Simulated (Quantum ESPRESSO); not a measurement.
# Magnetic state of NaNiO2 from several starts, part 2 of 2

A self-consistent run ends on one state, which hangs on the start. Several orders of NaNiO2 are started in Quantum ESPRESSO and their energies compared.

Quantum ESPRESSO 7.5; LDA with U = 6 eV on Ni d (ortho-atomic projectors); plane waves with GBRV 1.5 LDA potentials, no spin-orbit coupling.

So far, absolute magnetization (μB): step 2 (run 1 (ferro +)) 1.29.

## 3. Start 2: antiferro q=(1/2,1/2,0) +−

This order needs a doubled cell of 8 atoms. The wavevector q is in fractions of the reciprocal vectors of the crystal's primitive cell, as the cells of these inputs are built from it; moments change sign between cells as cos(2π q·R).

pw.in

```
&CONTROL
  calculation = 'scf'
  prefix = 'pwscf'
  outdir = './tmp'
  pseudo_dir = './pseudo'
  disk_io = 'nowf'
/
&SYSTEM
  ibrav = 0
  nat = 8
  ntyp = 4
  ecutwfc = 40
  ecutrho = 280
  nbnd = 51
  occupations = 'smearing'
  smearing = 'fd'
  degauss = 0.00367493
  nspin = 2
  starting_magnetization(1) = 0
  starting_magnetization(2) = 0.1111
  starting_magnetization(3) = -0.1111
  starting_magnetization(4) = 0
/
&ELECTRONS
  conv_thr = 1.6d-08
  electron_maxstep = 150
  mixing_beta = 0.3
/
ATOMIC_SPECIES
Na     22.9898 na_lda_v1.5.uspp.F.UPF
Ni1    58.6934 ni_lda_v1.4.uspp.F.UPF
Ni2    58.6934 ni_lda_v1.4.uspp.F.UPF
O      15.9990 o_lda_v1.2.uspp.F.UPF
CELL_PARAMETERS angstrom
   5.3300000000   -2.8600000000    0.0000000000
   5.3300000000    0.0000000000    0.0000000000
  -1.9576592612    0.0000000000    5.2359975379
ATOMIC_POSITIONS crystal
Na      0.0000000000    0.5000000000    0.5000000000
Na      0.5000000000    0.5000000000    0.5000000000
Ni1     0.0000000000    0.0000000000    0.0000000000
Ni2     0.5000000000    0.0000000000    0.0000000000
O       0.0000000000    0.2780000000    0.7950000000
O       0.5000000000    0.2780000000    0.7950000000
O       0.0000000000    0.7220000000    0.2050000000
O       0.5000000000    0.7220000000    0.2050000000
K_POINTS automatic
4 8 4 0 0 0
HUBBARD {ortho-atomic}
U Ni1-3d 6.0000
U Ni2-3d 6.0000
```

The run is started by

```bash
$ OMP_NUM_THREADS=1 mpirun -n 4 pw.x -nk 4 -in pw.in > pw.out
```

Log:

```text
[banner, memory and clock lines left out]
Program PWSCF v.7.5 starts

     Message from routine setup:
     using ibrav=0 with symmetry is DISCOURAGED, use correct ibrav instead

     bravais-lattice index     =            0
     lattice parameter (alat)  =      11.4307  a.u.
     unit-cell volume          =     538.6284 (a.u.)^3
     number of atoms/cell      =            8
     number of atomic types    =            4
     number of electrons       =        78.00
     number of Kohn-Sham states=           51
     kinetic-energy cutoff     =      40.0000  Ry
     charge density cutoff     =     280.0000  Ry
     scf convergence threshold =      1.6E-08
     mixing beta               =       0.3000
     number of iterations used =            8  plain     mixing
     Exchange-correlation= SLA  PZ   NOGX NOGC
                           (   1   1   0   0   0   0   0)
     Hubbard projectors: ortho-atomic
     Hubbard parameters of DFT+U (Dudarev formulation) in eV:
     U(Ni1-3d) =  6.0000
     U(Ni2-3d) =  6.0000

     Internal variables: lda_plus_u =T, lda_plus_u_kind = 0

     Internal variables: orbital_resolved =F, hub_pot_fix =F, apply_U = F

     celldm(1)=  11.430656  celldm(2)=   0.000000  celldm(3)=   0.000000
     celldm(4)=   0.000000  celldm(5)=   0.000000  celldm(6)=   0.000000

     crystal axes: (cart. coord. in units of alat)
               a(1) = (   0.881160  -0.472818   0.000000 )
               a(2) = (   0.881160   0.000000   0.000000 )
               a(3) = (  -0.323642   0.000000   0.865620 )

     reciprocal axes: (cart. coord. in units 2 pi/alat)
               b(1) = (  0.000000 -2.114980  0.000000 )
               b(2) = (  1.134867  2.114980  0.424310 )
               b(3) = ( -0.000000  0.000000  1.155242 )

     PseudoPot. # 1 for Na read from file:
     na_lda_v1.5.uspp.F.UPF
     Pseudo is Ultrasoft, Zval =  9.0

     PseudoPot. # 2 for Ni read from file:
     ni_lda_v1.4.uspp.F.UPF
     Pseudo is Ultrasoft + core correction, Zval = 18.0

     PseudoPot. # 3 for Ni read from file:
     ni_lda_v1.4.uspp.F.UPF
     Pseudo is Ultrasoft + core correction, Zval = 18.0

     PseudoPot. # 4 for O  read from file:
     o_lda_v1.2.uspp.F.UPF
     Pseudo is Ultrasoft + core correction, Zval =  6.0

     atomic species   valence    mass     pseudopotential
     Na                9.00    22.98980     Na( 1.00)
     Ni1              18.00    58.69340     Ni( 1.00)
     Ni2              18.00    58.69340     Ni( 1.00)
     O                 6.00    15.99900     O ( 1.00)

     Starting magnetic structure
     atomic species   magnetization
     Na              0.000
     Ni1             0.111
     Ni2            -0.111
     O               0.000

      4 Sym. Ops., with inversion, found

   Cartesian axes

     site n.     atom                  positions (alat units)
         1        Na     tau(   1) = (   0.2787592   0.0000000   0.4328098  )
         2        Na     tau(   2) = (   0.7193393  -0.2364089   0.4328098  )
         3        Ni1    tau(   3) = (   0.0000000   0.0000000   0.0000000  )
         4        Ni2    tau(   4) = (   0.4405801  -0.2364089   0.0000000  )
         5        O      tau(   5) = (  -0.0123328   0.0000000   0.6881677  )
         6        O      tau(   6) = (   0.4282473  -0.2364089   0.6881677  )
         7        O      tau(   7) = (   0.5698511   0.0000000   0.1774520  )
         8        O      tau(   8) = (   1.0104312  -0.2364089   0.1774520  )

     number of k points=    46  Fermi-Dirac smearing, width (Ry)=  0.0037
                       cart. coord. in units 2pi/alat
        k(    1) = (   0.0000000   0.0000000   0.0000000), wk =   0.0078125
        k(    2) = (   0.0000000   0.0000000   0.2888104), wk =   0.0156250
        k(    3) = (   0.0000000   0.0000000  -0.5776209), wk =   0.0078125
        k(    4) = (   0.1418584   0.2643725   0.0530387), wk =   0.0312500
        k(    5) = (   0.1418584   0.2643725   0.3418491), wk =   0.0312500
        [... 41 further k-points ...]

     Dense  grid:    42695 G-vectors     FFT dimensions: (  64,  54,  60)

     Smooth grid:    18387 G-vectors     FFT dimensions: (  48,  45,  45)

     Check: negative core charge=   -0.000009
     Generating pointlists ...
     new r_m :   0.1562 (alat units)  1.7858 (a.u.) for type    1
     new r_m :   0.1331 (alat units)  1.5212 (a.u.) for type    2
     new r_m :   0.1331 (alat units)  1.5212 (a.u.) for type    3
     new r_m :   0.1331 (alat units)  1.5212 (a.u.) for type    4

     Initial potential from superposition of free atoms

     starting charge      73.9890, renormalised to      78.0000

     STARTING HUBBARD OCCUPATIONS:

     =================== HUBBARD OCCUPATIONS ===================
     ------------------------ ATOM    3 ------------------------
     Tr[ns(  3)] (up, down, total) =   5.00000  3.00000  8.00000
     Atomic magnetic moment for atom   3 =   2.00000
     [... lines left out ...]
     ------------------------ ATOM    4 ------------------------
     Tr[ns(  4)] (up, down, total) =   3.00000  5.00000  8.00000
     Atomic magnetic moment for atom   4 =  -2.00000
     [... lines left out ...]
     Number of occupied Hubbard levels =   16.0000

     Atomic wfc used for Hubbard projectors are orthogonalized

     Starting wfcs are   52 randomized atomic wfcs

     Self-consistent Calculation

     iteration #  1     ecut=    40.00 Ry     beta= 0.30
     Davidson diagonalization with overlap
     ethr =  1.00E-02,  avg # of iterations =  5.2

     =================== HUBBARD OCCUPATIONS ===================
     ------------------------ ATOM    3 ------------------------
     Tr[ns(  3)] (up, down, total) =   4.59286  1.52569  6.11855
     Atomic magnetic moment for atom   3 =   3.06718
     [... lines left out ...]
     ------------------------ ATOM    4 ------------------------
     Tr[ns(  4)] (up, down, total) =   1.52741  4.59228  6.11969
     Atomic magnetic moment for atom   4 =  -3.06487
     [... lines left out ...]
     Number of occupied Hubbard levels =   12.2382

     total energy              =   -1000.16691920 Ry
     estimated scf accuracy    <      20.99118908 Ry

     total magnetization       =     0.00 Bohr mag/cell
     absolute magnetization    =     6.37 Bohr mag/cell

     iteration #  2     ecut=    40.00 Ry     beta= 0.30
     Davidson diagonalization with overlap
     ethr =  1.00E-02,  avg # of iterations =  3.1

     total energy              =   -1003.70462179 Ry
     estimated scf accuracy    <      13.39717820 Ry

     total magnetization       =     0.00 Bohr mag/cell
     absolute magnetization    =     1.24 Bohr mag/cell

     [... further iterations left out ...]

     iteration # 21     ecut=    40.00 Ry     beta= 0.30
     Davidson diagonalization with overlap
     ethr =  7.91E-11,  avg # of iterations =  1.1

     total energy              =   -1005.53893717 Ry
     estimated scf accuracy    <       0.00000003 Ry

     total magnetization       =    -0.00 Bohr mag/cell
     absolute magnetization    =     3.01 Bohr mag/cell

     iteration # 22     ecut=    40.00 Ry     beta= 0.30
     Davidson diagonalization with overlap
     ethr =  4.04E-11,  avg # of iterations =  1.0

     Magnetic moment per site  (integrated on atomic sphere of radius R)
     atom   1 (R=0.156)  charge=  7.9743  magn=  0.0013
     atom   2 (R=0.156)  charge=  7.9743  magn= -0.0013
     atom   3 (R=0.133)  charge= 15.2780  magn=  1.0499
     atom   4 (R=0.133)  charge= 15.2780  magn= -1.0499
     atom   5 (R=0.133)  charge=  5.2894  magn=  0.1762
     atom   6 (R=0.133)  charge=  5.2894  magn= -0.1762
     atom   7 (R=0.133)  charge=  5.2894  magn=  0.1762
     atom   8 (R=0.133)  charge=  5.2894  magn= -0.1762

     End of self-consistent calculation

     =================== HUBBARD OCCUPATIONS ===================
     ------------------------ ATOM    3 ------------------------
     Tr[ns(  3)] (up, down, total) =   4.63599  3.56124  8.19723
     Atomic magnetic moment for atom   3 =   1.07475
     [... lines left out ...]
     ------------------------ ATOM    4 ------------------------
     Tr[ns(  4)] (up, down, total) =   3.56127  4.63594  8.19722
     Atomic magnetic moment for atom   4 =  -1.07467
     [... lines left out ...]
     Number of occupied Hubbard levels =   16.3944

     [... lines left out ...]
     the Fermi energy is     8.3220 ev

!    total energy              =   -1005.53893719 Ry
     estimated scf accuracy    <       0.00000001 Ry
     smearing contrib. (-TS)   =      -0.00006986 Ry
     internal energy E=F+TS    =   -1005.53886733 Ry

     The total energy is F=E-TS. E is the sum of the following terms:
     one-electron contribution =    -691.36338745 Ry
     hartree contribution      =     381.89509709 Ry
     xc contribution           =    -126.63335071 Ry
     ewald contribution        =    -569.73519448 Ry
     Hubbard energy            =       0.29796822 Ry

     total magnetization       =     0.00 Bohr mag/cell
     absolute magnetization    =     3.01 Bohr mag/cell

     convergence has been achieved in  22 iterations
```

Run time: 1.9 min. Hardware: 4 MPI ranks of Intel Xeon Platinum 8488C (Sapphire Rapids), shared host; peak memory 0.72 GiB; 7.5 min of CPU time.

Spin moment in the atom's sphere by atom:

```
atom  spin moment in the atom's sphere (μB)
 Na1                                   0.00
 Na2                                   0.00
 Ni3                                   1.05
 Ni4                                  -1.05
  O5                                   0.18
  O6                                  -0.18
  O7                                   0.18
  O8                                  -0.18
```

Numbers from this step:

* smearing term TS: 9.50e-4 eV
* magnetization: 0 μB
* absolute magnetization: 3.007 μB
* final state: antiferromagnetic

## 4. Run 3 (antiferro q=(0,1/2,1/2) +−)

The cell is doubled to 8 atoms to hold this order.

pw.in

```
&CONTROL
  calculation = 'scf'
  prefix = 'pwscf'
  outdir = './tmp'
  pseudo_dir = './pseudo'
  disk_io = 'nowf'
/
&SYSTEM
  ibrav = 0
  nat = 8
  ntyp = 4
  ecutwfc = 40
  ecutrho = 280
  nbnd = 51
  occupations = 'smearing'
  smearing = 'fd'
  degauss = 0.00367493
  nspin = 2
  starting_magnetization(1) = 0
  starting_magnetization(2) = 0.1111
  starting_magnetization(3) = -0.1111
  starting_magnetization(4) = 0
/
&ELECTRONS
  conv_thr = 1.6d-08
  electron_maxstep = 150
  mixing_beta = 0.3
/
ATOMIC_SPECIES
Na     22.9898 na_lda_v1.5.uspp.F.UPF
Ni1    58.6934 ni_lda_v1.4.uspp.F.UPF
Ni2    58.6934 ni_lda_v1.4.uspp.F.UPF
O      15.9990 o_lda_v1.2.uspp.F.UPF
CELL_PARAMETERS angstrom
   2.6650000000   -1.4300000000    0.0000000000
   5.3300000000    2.8600000000    0.0000000000
   0.7073407388    1.4300000000    5.2359975379
ATOMIC_POSITIONS crystal
Na      0.5000000000    0.0000000000    0.5000000000
Na      0.5000000000    0.5000000000    0.5000000000
Ni1     0.0000000000    0.0000000000    0.0000000000
Ni2     0.0000000000    0.5000000000    0.0000000000
O       0.2780000000    0.7415000000    0.7950000000
O       0.2780000000    0.2415000000    0.7950000000
O       0.7220000000    0.2585000000    0.2050000000
O       0.7220000000    0.7585000000    0.2050000000
K_POINTS automatic
8 4 4 0 0 0
HUBBARD {ortho-atomic}
U Ni1-3d 6.0000
U Ni2-3d 6.0000
```

Log:

```text
     [... lines left out ...]
Program PWSCF v.7.5 starts
     [... lines left out ...]
     number of atoms/cell      =            8
     [... lines left out ...]
     number of electrons       =        78.00
     number of Kohn-Sham states=           51
     kinetic-energy cutoff     =      40.0000  Ry
     charge density cutoff     =     280.0000  Ry
     scf convergence threshold =      1.6E-08
     [... lines left out ...]
      2 Sym. Ops., with inversion, found
     [... lines left out ...]
     number of k points=    68  Fermi-Dirac smearing, width (Ry)=  0.0037
     [... lines left out ...]
     iteration # 26     ecut=    40.00 Ry     beta= 0.30
     [... lines left out ...]
     Magnetic moment per site  (integrated on atomic sphere of radius R)
     atom   1 (R=0.312)  charge=  7.9743  magn= -0.0014
     atom   2 (R=0.312)  charge=  7.9743  magn=  0.0014
     atom   3 (R=0.266)  charge= 15.2770  magn=  1.0031
     atom   4 (R=0.266)  charge= 15.2770  magn= -1.0037
     atom   5 (R=0.266)  charge=  5.2890  magn= -0.0756
     atom   6 (R=0.266)  charge=  5.2890  magn=  0.0760
     atom   7 (R=0.266)  charge=  5.2890  magn= -0.0756
     atom   8 (R=0.266)  charge=  5.2890  magn=  0.0760
     [... lines left out ...]
     Tr[ns(  3)] (up, down, total) =   4.61327  3.58574  8.19900
     [... lines left out ...]
     Tr[ns(  4)] (up, down, total) =   3.58539  4.61361  8.19899
     [... lines left out ...]
     the Fermi energy is     8.3659 ev
!    total energy              =   -1005.53755113 Ry
     estimated scf accuracy    <       0.00000001 Ry
     smearing contrib. (-TS)   =      -0.00010942 Ry
     [... lines left out ...]
     total magnetization       =    -0.00 Bohr mag/cell
     absolute magnetization    =     2.58 Bohr mag/cell
     convergence has been achieved in  26 iterations
```

Run time: 2.2 min. Hardware: 4 MPI ranks; peak memory 0.79 GiB; 8.9 min of CPU time.

Spin moment in the atom's sphere by atom:

```
atom  spin moment in the atom's sphere (μB)
 Na1                                   0.00
 Na2                                   0.00
 Ni3                                   1.00
 Ni4                                  -1.00
  O5                                  -0.08
  O6                                   0.08
  O7                                  -0.08
  O8                                   0.08
```

Read from the output:

| Quantity | Value |
| --- | --- |
| smearing term TS | 0.001489 eV |
| magnetization | 0 μB |
| absolute magnetization | 2.58 μB |
| final state | antiferromagnetic |

## 5. The states side by side

An order is kept where moments of 0.15 μB or more survive with the typed signs; meshes match where a doubled cell samples the same k points as the first cell.

Orders:

```
                     start        final state  typed order kept  energy over the lowest (meV a seeded atom)  largest site moment (μB)  net moment (μB a cell of the first run)  mesh matched  CPU time (s)
                   ferro +      ferromagnetic               yes                                       6.925                     1.028                                        1           yes         119.4
antiferro q=(1/2,1/2,0) +-  antiferromagnetic               yes                                           0                      1.05                                        0           yes         451.7
antiferro q=(0,1/2,1/2) +-  antiferromagnetic               yes                                       9.429                     1.004                                        0            no           535
```

## 6. Occupations of the corrected shells in the lowest state

Occupations of the Hubbard shells:

```
block  type  shell  spin  electrons             occupation numbers
    3   Ni1     3d    up      4.636  0.657 0.993 0.995 0.995 0.996
    3   Ni1     3d  down      3.561  0.233 0.351 0.991 0.992 0.994
    4   Ni2     3d    up      3.561  0.233 0.351 0.991 0.992 0.994
    4   Ni2     3d  down      4.636  0.657 0.993 0.995 0.995 0.996
```

## 7. Summary of results

```
lowest state found      : antiferromagnetic (from antiferro q=(1/2,1/2,0) +-)
largest site moment     : 1.05 μB
next state with moments : ferromagnetic, 6.93 meV a seeded atom higher
```

What this shows: The k meshes of the cells are not all equivalent, which blurs small differences. This is the lowest of 3 collinear or spinless starts, no proof of the ground state. A computed site moment is spin alone and hangs on the region that is counted: the program's spheres do not touch and miss the tail of the moment. Measured moments hold any orbital part as well, and belong to the order of the sample, which need not be the order of this run.

Calculation against experiment:

| quantity | measured | in the sphere | projected shell |
| --- | --- | --- | --- |
| moment (Ni) (μB) | 1 | 1.05 (+5.0 %) | 1.07 (+7.5 %) |

Measured values from arxiv:cond-mat/0409727 (2004).

How well it matches: For the moment, of the levels listed nearest comes in the sphere (+5.0 %) and farthest projected shell (+7.5 %). No cell relaxation is part of this session.

[Logs and program files are shortened in this print: banners, set-up blocks, solver, clock and traceback lines can be left out without a mark of their own.]

[Logs are printed without paths, hosts, clocks, repeated set-up lines and the standing remarks that a program may print on its own settings, such as how far it seeks lower states.]

[Hosts, paths, dates, database ids (printed as entryN), source tags and the programs' standing remarks are cut or masked in the printed files.]

[Where a cell is said to come from a database of computed structures, the database is the Materials Project.]
